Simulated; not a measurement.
## ZnSe (F-43m): H_Se, q = −1

Wanted: the geometry of H_Se at charge −1 in ZnSe (F-43m), and the states that it brings. We take a cell of 54 host atoms with 1 Se taken out and 1 H put in.

Main program and level: unnamed code; plane-wave PAW DFT, r2SCAN; relaxation and single points of a defect supercell at fixed charge in a uniform background.

## 1. The starting structure

The cell holds 54 atoms: 27 Zn, 26 Se and 1 H. Cell: a = 12.017 Å, b = 12.017 Å, c = 12.017 Å, α = 60.0°, β = 60.0°, γ = 60.0°. It derives from ZnSe (space group F-43m). Nearest the centre at fractional (0.417, 0.417, 0.417): H28 at 0.00 Å, Zn45 at 2.45 Å, Zn33 at 2.45 Å, Zn29 at 2.45 Å, Zn27 at 2.45 Å, Se46 at 4.01 Å, Se34 at 4.01 Å, Se30 at 4.01 Å. The cell carries charge −1.

Coordinates:

```xyz
54
Lattice="0.0000 8.4973 8.4973 8.4973 0.0000 8.4973 8.4973 8.4973 0.0000" Properties=species:S:1:pos:R:3 pbc="T T T"
Zn    0.0000    0.0000    0.0000
Se    1.4162    1.4162    1.4162
Zn    2.8324    2.8324    0.0000
Se    4.2487    4.2487    1.4162
Zn    5.6649    5.6649    0.0000
Se    7.0811    7.0811    1.4162
Zn    2.8324    0.0000    2.8324
Se    4.2487    1.4162    4.2487
Zn    5.6649    2.8324    2.8324
Se    7.0811    4.2487    4.2487
Zn    8.4973    5.6649    2.8324
Se    9.9135    7.0811    4.2487
Zn    5.6649    0.0000    5.6649
Se    7.0811    1.4162    7.0811
Zn    8.4973    2.8324    5.6649
Se    9.9135    4.2487    7.0811
Zn   11.3298    5.6649    5.6649
Se   12.7460    7.0811    7.0811
Zn    0.0000    2.8324    2.8324
Se    1.4162    4.2487    4.2487
Zn    2.8324    5.6649    2.8324
Se    4.2487    7.0811    4.2487
Zn    5.6649    8.4973    2.8324
Se    7.0811    9.9135    4.2487
Zn    2.8324    2.8324    5.6649
Se    4.2487    4.2487    7.0811
Zn    5.6649    5.6649    5.6649
H     7.0811    7.0811    7.0811
Zn    8.4973    8.4973    5.6649
Se    9.9135    9.9135    7.0811
Zn    5.6649    2.8324    8.4973
Se    7.0811    4.2487    9.9135
Zn    8.4973    5.6649    8.4973
Se    9.9135    7.0811    9.9135
Zn   11.3298    8.4973    8.4973
Se   12.7460    9.9135    9.9135
Zn    0.0000    5.6649    5.6649
Se    1.4162    7.0811    7.0811
Zn    2.8324    8.4973    5.6649
Se    4.2487    9.9135    7.0811
Zn    5.6649   11.3298    5.6649
Se    7.0811   12.7460    7.0811
Zn    2.8324    5.6649    8.4973
Se    4.2487    7.0811    9.9135
Zn    5.6649    8.4973    8.4973
Se    7.0811    9.9135    9.9135
Zn    8.4973   11.3298    8.4973
Se    9.9135   12.7460    9.9135
Zn    5.6649    5.6649   11.3298
Se    7.0811    7.0811   12.7460
Zn    8.4973    8.4973   11.3298
Se    9.9135    9.9135   12.7460
Zn   11.3298   11.3298   11.3298
Se   12.7460   12.7460   12.7460
```

Known beforehand: the electronic dielectric constant, 7.48, and the static one, 10.54, computed on the host (DFPT, PBEsol, on the r2SCAN cell), and a cell off the functional's own equilibrium shifts the ionic part.

The cell's shortest repeat is 12.0 Å.

## 2. Relaxing the atoms, r2SCAN

Random displacements of about 0.05 Å break the site symmetry at the start, so that the relaxation can reach a distorted minimum if there is one. Forces are taken at one point at (¼, ¼, ¼). The cell holds 1 electron more than the neutral one, with a uniform background that keeps it neutral on the whole.

The input, qm1.relax/input.yaml:

```yaml
crystal:
  lattice:
    - [0.0, 2.8324425, 2.8324425]
    - [2.8324425, 0.0, 2.8324425]
    - [2.8324425, 2.8324425, 0.0]
  atoms:
    - { symbol: Zn, position: [0.0, 0.0, 0.0] }
    - { symbol: Se, position: [0.25, 0.25, 0.25] }
  supercell: [3, 3, 3]
  defects: [{ substitution: { at: 27, symbol: H } }]
total_charge: -1
basis:
  ecutwfc: 500
  xc_grid: 2
hamiltonian:
  xc: r2scan
  pseudopotentials: { kind: paw, paw: { folder: soft_1 } }
kpoints:
  mp_grid: { grid: [1, 1, 1], shift: [0.25, 0.25, 0.25] }
scf:
  occupations: { method: fixed }
  max_iter: 60
output:
  forces: true
  charged_corrections: { epsilon: 7.48, static_epsilon: 10.54 }
relax:
  f_tol: 0.02
  max_steps: 80
  random_displacement: { amplitude: 0.05, seed: 4155 }
checkpoint:
  write: "../qm1.relax.run"
  compress: false
  write_wavefunctions: true
  write_every: 100000
```

Launch:

```bash
dft run input.yaml --threads 32 --pin off --max-ram 56524MiB --backend cuda --events-out ev --progress --plain --runs-dir out --max-vram 78GiB
```

Numbers of over 12 decimals in the logs are rounded to 6 here.

What it wrote:

```text
[... repeated set-up lines and file paths are left out, and long positions are rounded to six places ...]
Engine: dft, aarch64-unknown-linux-gnu
Pseudopotentials: kind: paw
Pseudopotential: Zn, paw, valence charge 12, recommended cutoff 500 eV (meta_gga), soft_1/Zn.paw
Pseudopotential: Se, paw, valence charge 16, recommended cutoff 500 eV (meta_gga), soft_1/Se.paw
Pseudopotential: H, paw, valence charge 1, recommended cutoff 500 eV (meta_gga), soft_1/H.paw
Functional definition: r2SCAN
  parameter k0 = 0.174
  parameter k1 = 0.065
  parameter a1 = 4.9479
  exchange = r2scan_x(k0 = k0, k1 = k1, a1 = a1)
  correlation = r2scan_c
[...]
Crystal: 54 atoms, lattice volume = 1227.092 Å³
Basis set: ecut = 500 eV, 30923 PW (Γ), exchange–correlation on 180×180×180 points (8 copies of the dense FFT grid, shifted against one another)
Bands: 446, of which v1, the nominal top of the filled ones, is band 371 counted from 1 (370 counted from 0)
Symmetry: 1 space group operations
k-points: 1
Non-local potential: Zn, projectors of the file, l = 0: 2, l = 1: 2, l = 2: 3, l = 3: 1
Non-local potential: Se, projectors of the file, l = 0: 2, l = 1: 2, l = 2: 3, l = 3: 1
Non-local potential: H, projectors of the file, l = 0: 2, l = 1: 1
PAW form: soft (Blöchl's): semilocal exchange-correlation on the pseudo side does not see the compensation charge
PAW frozen core: Zn, regenerated for the run's functional (the file was generated under x = pbe(κ = 0.804, μ = 0.219515), c = pbe(β = 0.066725))
PAW frozen core: Se, regenerated for the run's functional (the file was generated under x = pbe(κ = 0.804, μ = 0.219515), c = pbe(β = 0.066725))
PAW one-centre angular grid: Zn, 590 points (default); XC on 160 Gauss nodes
PAW one-centre angular grid: Se, 590 points (default); XC on 160 Gauss nodes
PAW one-centre angular grid: H, 302 points (default); XC on 160 Gauss nodes
Initial density: superposition of atomic densities (chi_scale 0.1, normalization cell), built separately for each of the 2 bonded fragments (scf.initial_density.interfragment_charge_transfer: auto; true builds it for the cell as a whole; [...]
Initial wavefunctions: pseudopotential atomic-orbital guess
[...]
Functional: x = r2scan, c = r2scan; τ floored in thin density (d = 2e-4 eV/Å³)
SCF iter   1: F=—  HF=-232278.727576 eV  |F-HF|=—  |Δ(HF+E_count)|=         —  Δρ=6.84e-2  dr2=3.70e1  dr2_τ=1.58e-1  ethr=3.10e-3  ⟨swp⟩=5.0  Hψ=1492  notcnv=0  defer=70
preconditioner: auto → Resta (q_TF=auto, 2.509 Å⁻¹)  ε∞=4.4  [insulator: Δε(μ)=0.645 eV  Ē_g=12.590 eV  n_scr=330 (ndim 8)  ℏωp=23.3 eV  f_vac=0.059  ε∞_Penn≈4.4]
SCF iter   2: F=—  HF=-232271.088865 eV  |F-HF|=—  |Δ(HF+E_count)|=    7.64e0  Δρ=2.00e-2  dr2=3.37e0  dr2_τ=6.11e-2  ethr=3.10e-3  ⟨swp⟩=3.0  Hψ=717  notcnv=0  defer=71
[...]
SCF iter  10: F=-232270.180073 eV  HF=-232270.180075 eV  |F-HF|=2.38e-6  |Δ(HF+E_count)|=   3.24e-6  Δρ=2.36e-5  dr2=3.65e-6  dr2_τ=5.68e-8  ethr=1.35e-9  ⟨swp⟩=4.0  Hψ=1563  notcnv=0
SCF 1 converged in 10 iterations: F = -232270.180073 eV  dr2 = 3.65e-6
  greatest PAW one-centre occupation: 1.000 electrons in one spin orbital (limit 2), on the Se atom at site 47 (counted from 0), in its partial waves of l = 2
relax step   1: F+E_penalty+E_count = -232270.18007293 eV  Δ(F+E_penalty+E_count) = +0.000e0 eV  max|allowed force component| = 5.912e-1 eV/Å  Δτ_max = 0.0000 Å  (10 SCF iters, dr2 threshold 1.00e-5 eV, accepted)
[... the SCF cycles and remarks between the steps are left out from here to the last step ...]
relax step   2: F+E_penalty+E_count = -232270.83615308 eV  Δ(F+E_penalty+E_count) = -6.561e-1 eV  max|allowed force component| = 5.690e-1 eV/Å  Δτ_max = 0.1946 Å  (8 SCF iters, dr2 threshold 2.18e-5 eV, accepted)
relax step   3: F+E_penalty+E_count = -232271.16729332 eV  Δ(F+E_penalty+E_count) = -3.311e-1 eV  max|allowed force component| = 8.078e-1 eV/Å  Δτ_max = 0.1953 Å  (7 SCF iters, dr2 threshold 2.02e-5 eV, accepted)
relax step   6: F+E_penalty+E_count = -232272.07786824 eV  Δ(F+E_penalty+E_count) = -3.566e-1 eV  max|allowed force component| = 4.749e-1 eV/Å  Δτ_max = 0.1947 Å  (7 SCF iters, dr2 threshold 9.91e-5 eV, accepted)
relax step   9: F+E_penalty+E_count = -232272.36378162 eV  Δ(F+E_penalty+E_count) = -6.957e-2 eV  max|allowed force component| = 1.842e-1 eV/Å  Δτ_max = 0.1782 Å  (6 SCF iters, dr2 threshold 1.19e-5 eV, accepted)
relax step  12: F+E_penalty+E_count = -232272.52830943 eV  Δ(F+E_penalty+E_count) = -1.087e-2 eV  max|allowed force component| = 1.277e-1 eV/Å  Δτ_max = 0.1697 Å  (6 SCF iters, dr2 threshold 2.56e-5 eV, accepted)
relax step  15: F+E_penalty+E_count = -232272.62157581 eV  Δ(F+E_penalty+E_count) = -3.396e-2 eV  max|allowed force component| = 1.220e-1 eV/Å  Δτ_max = 0.1976 Å  (7 SCF iters, dr2 threshold 1.66e-5 eV, accepted)
[...]
SCF 17 converged in 7 iterations: F = -232272.637342 eV  dr2 = 7.44e-7
[...]
relax step  18: F+E_penalty+E_count = -232272.63821181 eV  Δ(F+E_penalty+E_count) = -8.699e-4 eV  max|allowed force component| = 2.862e-2 eV/Å  Δτ_max = 0.0150 Å  (6 SCF iters, dr2 threshold 6.41e-7 eV, accepted)
[...]
SCF 20 converged in 2 iterations: F = -232272.638519 eV  dr2 = 4.03e-8
[...]
--- Relaxed structure (19 steps of the walk, 19 accepted, 0 SCFs on fresh bases) ---
  F+E_penalty+E_count = -232272.63851918 eV   max|allowed force component| = 1.003e-2 eV/Å
  atoms:
    - { symbol: Zn, position: [0.001224, 0.002171, -0.001215] }
    - { symbol: Se, position: [0.083812, 0.084766, 0.082781] }
    [... 23 atoms left out ...]
    - { symbol: Se, position: [0.411178, 0.412014, 0.102821] }
    - { symbol: Zn, position: [0.320137, 0.321095, 0.366903] }
    - { symbol: H, position: [0.338131, 0.338854, 0.486647] }
    - { symbol: Zn, position: [0.326754, 0.327705, 0.642146] }
    - { symbol: Se, position: [0.410821, 0.411622, 0.739753] }
    [... 1 atom left out ...]
    - { symbol: Se, position: [0.422007, 0.751239, 0.081467] }
    - { symbol: Zn, position: [0.403254, 0.609603, 0.331428] }
    - { symbol: Se, position: [0.422234, 0.752263, 0.413887] }
    [... 10 atoms left out ...]
    - { symbol: Zn, position: [0.609638, 0.402882, 0.331553] }
    - { symbol: Se, position: [0.751523, 0.423190, 0.413848] }
    [... 8 atoms left out ...]
```

Wall time 21 s (1 × NVIDIA GB200 with 32 threads of Arm Neoverse V2, shared host); peak memory 2.2 GiB.

Step by step:

| step | energy less that of the first step (eV) | largest force component (eV/Å) |
| --- | --- | --- |
| 1 | 0.0000 | 0.5912 |
| 2 | -0.6561 | 0.5690 |
| 3 | -0.9872 | 0.8078 |
| 4 | -1.2745 | 0.3729 |
| 5 | -1.5412 | 0.6819 |
| 6 | -1.8978 | 0.4749 |
| 7 | -2.0667 | 0.2113 |
| 8 | -2.1141 | 0.2448 |
| 9 | -2.1837 | 0.1842 |
| 10 | -2.2802 | 0.1732 |
| 11 | -2.3374 | 0.1701 |
| 12 | -2.3482 | 0.1277 |
| 13 | -2.3700 | 0.1349 |
| 14 | -2.4075 | 0.1318 |
| 15 | -2.4415 | 0.1220 |
| 16 | -2.4516 | 0.0889 |
| 17 | -2.4573 | 0.0475 |
| 18 | -2.4581 | 0.0286 |
| 19 | -2.4584 | 0.0100 |

The atoms that moved most (Å, from the sites as typed, ahead of the random displacement, the mean shift of all atoms taken out):

| atom | dx | dy | dz | length |
| --- | --- | --- | --- | --- |
| H28 | -0.069 | -0.067 | -1.328 | 1.332 |
| Zn33 | -0.503 | 0.584 | 0.109 | 0.778 |
| Zn45 | 0.574 | -0.494 | 0.107 | 0.765 |
| Zn29 | -0.258 | -0.259 | -0.103 | 0.380 |
| Zn27 | 0.179 | 0.179 | -0.216 | 0.333 |
| Se40 | 0.150 | -0.142 | 0.159 | 0.261 |
| Se16 | -0.139 | 0.147 | 0.160 | 0.258 |
| Se30 | -0.132 | -0.131 | -0.092 | 0.208 |

The largest force component ends at 0.0100 eV/Å, within the tolerance of 0.02 eV/Å. The energy fell by 2.46 eV, counted from the randomly displaced start.

Neighbours of H28 at the end:

| atom | distance (Å) |
| --- | --- |
| Zn27 | 1.681 |
| Zn29 | 1.744 |
| Zn33 | 3.114 |
| Zn45 | 3.116 |
| Se22 | 3.225 |
| Se10 | 3.226 |
| Se24 | 3.276 |
| Se12 | 3.277 |

## 3. Single point

The relaxed structure is kept and the sampling changed to a 2×2×2 shifted mesh. This run also reports how far each state near the gap is spread.

The sampling is now a 2×2×2 shifted mesh.

The input, qm1.point/input.yaml:

```yaml
crystal:
  checkpoint: "../qm1.relax.run"
  host: checkpoint
total_charge: -1
basis:
  ecutwfc: 500
  xc_grid: 2
hamiltonian:
  xc: r2scan
  pseudopotentials: { kind: paw, paw: { folder: soft_1 } }
kpoints:
  mp_grid: { grid: [2, 2, 2], shift: [0.5, 0.5, 0.5] }
scf:
  occupations: { method: fermi_dirac, width: 0.01 }
  max_iter: 60
output:
  forces: true
  eigenvalues: true
  charged_corrections:
    epsilon: 7.48
    static_epsilon: 10.54
    defect_position: [0.416667, 0.416667, 0.416667]
  eigenstates: { localisation: true }
  populations: true
  band_densities: [{ bands: [v1, v1] }, { bands: [c1, c1] }]
  write_density: true
  write_potential: true
  volumetric_format: npy
checkpoint:
  read: "../qm1.relax.run"
  write: "../qm1.point.run"
  compress: false
  write_wavefunctions: false
  write_every: 100000
```

What it wrote:

```text
crystal.checkpoint: the structure is that of <dir>, a `relax` run, at its step 19: its result, under r2scan at a charge of -1 e; 54 atoms read, 0 with a starting moment; crystal.structure_sha256 for t [...]
[...]
Crystal: 54 atoms, lattice volume = 1227.092 Å³
Basis set: ecut = 500 eV, 30923 PW (Γ), exchange–correlation on 180×180×180 points (8 copies of the dense FFT grid, shifted against one another)
Bands: 446, of which v1, the nominal top of the filled ones, is band 371 counted from 1 (370 counted from 0)
[...]
SCF iter   2: F=—  HF=-232275.396904 eV  |F-HF|=—  |Δ(HF+E_count)|=   1.16e-2  Δρ=1.15e-3  dr2=2.47e-2  dr2_τ=1.62e-4  ethr=1.07e-5  ⟨swp⟩=3.2  Hψ=2290  notcnv=0
[...]
SCF iter   5: F=—  HF=-232275.391769 eV  |F-HF|=—  |Δ(HF+E_count)|=   1.61e-4  Δρ=1.35e-4  dr2=1.18e-4  dr2_τ=1.70e-6  ethr=5.47e-8  ⟨swp⟩=2.0  Hψ=3256  notcnv=0
SCF iter   6: F=—  HF=-232275.393600 eV  |F-HF|=—  |Δ(HF+E_count)|=   1.83e-3  Δρ=2.72e-5  dr2=8.66e-6  dr2_τ=8.84e-8  ethr=1.59e-8  ⟨swp⟩=2.0  Hψ=3268  notcnv=0
[...]
SCF 1 converged in 9 iterations: F = -232275.393605 eV  dr2 = 3.82e-8
[...]
SCF converged after 9 iterations
[...]
--- Löwdin populations: 54 sites ---
[...]
spilling = 0.006882 (of n_electrons = 742.000000)
--- Band densities, each state counted as filled ---
[...]
```

The job ended after 6.8 s (1 × NVIDIA GB200 with 32 threads; peak memory 2.8 GiB).

In the SCF lines HF is the Harris–Foulkes energy and dr2 the Hartree energy of the density residual, in eV; the loop may stop once dr2 is under the threshold and the program's other checks hold. Hψ counts applications of the Hamiltonian.

Under r2SCAN at a 2×2×2 shifted mesh the largest force component on this structure is 0.18 eV/Å, so it isn't at rest in these settings.

States next to the filling edge at the first k-point, on the run's own zero (eigenstates.tsv). The participation number counts the atoms that a state is spread over, of 54; bands count from 0.

| spin | band | energy (eV) | occupation | participation | largest share on | share |
| --- | --- | --- | --- | --- | --- | --- |
| both | 365 | 5.398 | 2.00 | 30.6 | Se16 | 0.07 |
| both | 366 | 5.524 | 2.00 | 33.6 | Se44 | 0.07 |
| both | 367 | 5.531 | 2.00 | 33.8 | Se16 | 0.07 |
| both | 368 | 5.861 | 2.00 | 36.5 | Se50 | 0.05 |
| both | 369 | 5.874 | 2.00 | 37.4 | Se50 | 0.04 |
| both | 370 | 6.598 | 2.00 | 11.0 | Zn33 | 0.18 |
| both | 371 | 8.482 | 0.00 | 45.4 | Zn27 | 0.05 |
| both | 372 | 8.875 | 0.00 | 22.2 | Zn29 | 0.13 |
| both | 373 | 9.159 | 0.00 | 48.1 | Zn25 | 0.04 |
| both | 374 | 9.360 | 0.00 | 32.4 | Zn33 | 0.08 |
| both | 375 | 9.413 | 0.00 | 15.8 | Zn45 | 0.16 |

Under r2SCAN at the first k-point of a 2×2×2 shifted mesh, the highest filled state is spread over 11 of 54 atoms, and the lowest empty one, 1.88 eV above it, is spread over 45 of 54 atoms.

## 4. Results

| Property | Result |
| --- | --- |
| charge | −1 |
| total moment | none, the run has no spin polarisation |
| energy gained in the first finished relaxation of this state as set up | 2.46 eV, from the randomly displaced start |
| largest displacement from the ideal sites | 1.33 Å |
| neighbours of H28 | Zn 1.68, Zn 1.74, Zn 3.11, Zn 3.12, Se 3.22, Se 3.23, Se 3.28, Se 3.28 Å |
| correction by place-levels, image charge and alignment (r2SCAN) | 0.39 eV |
| move of H28 off its site | 1.33 Å |
| highest filled state at the first k-point | spread over 11 of 54 atoms |
| lowest empty state at the first k-point | 1.88 eV above it, spread over 45 of 54 atoms |

**Reading.** At charge −1 the cell relaxes by 2.46 eV from its start (a figure that depends in part on that start) in its first finished relaxation; after the last one (r2SCAN) atoms stand up to 1.33 Å from the ideal sites; at the first k-point the highest filled state is spread over 11 of 54 atoms and the lowest empty one lies 1.88 eV above it. place-levels (r2SCAN) holds charge −1 at 0 μB, and puts (0/−1) at 1.13 eV (no change of the lowest state) above the valence top, with a gap of 1.86 eV. The energy fell by 2.458 eV from the randomly displaced start; against the sites as typed, H28 ends farthest off, by 1.33 Å, once the mean shift is taken out. H28 ends 1.33 Å from where it was put, so the defect's name tells the start alone. Against a neutral run at the same places, place-levels reads the difference in charge as narrow (1.09 Å where it is widest against the cell, wide from 1.70 Å); the carrier so read can be that of either run. Keep in mind: r2SCAN makes the gap too small and tends to spread out bound carriers; force components of up to 0.18 eV/Å remain in a run at the final settings.

[Logs are printed without paths, hosts, clocks, repeated set-up lines and the standing remarks that a program may print on its own settings, such as how far it seeks lower states.]

[Hosts, paths, dates, database ids (printed as entryN), source tags and the programs' standing remarks are cut or masked in the printed files.]

[A defect's name tells the site on which it was built; relaxed atoms can leave that site.]

[For some hosts the program warned that the k-mesh of the response run may be too coarse for force constants and the static dielectric constant; such warnings are not shown here.]
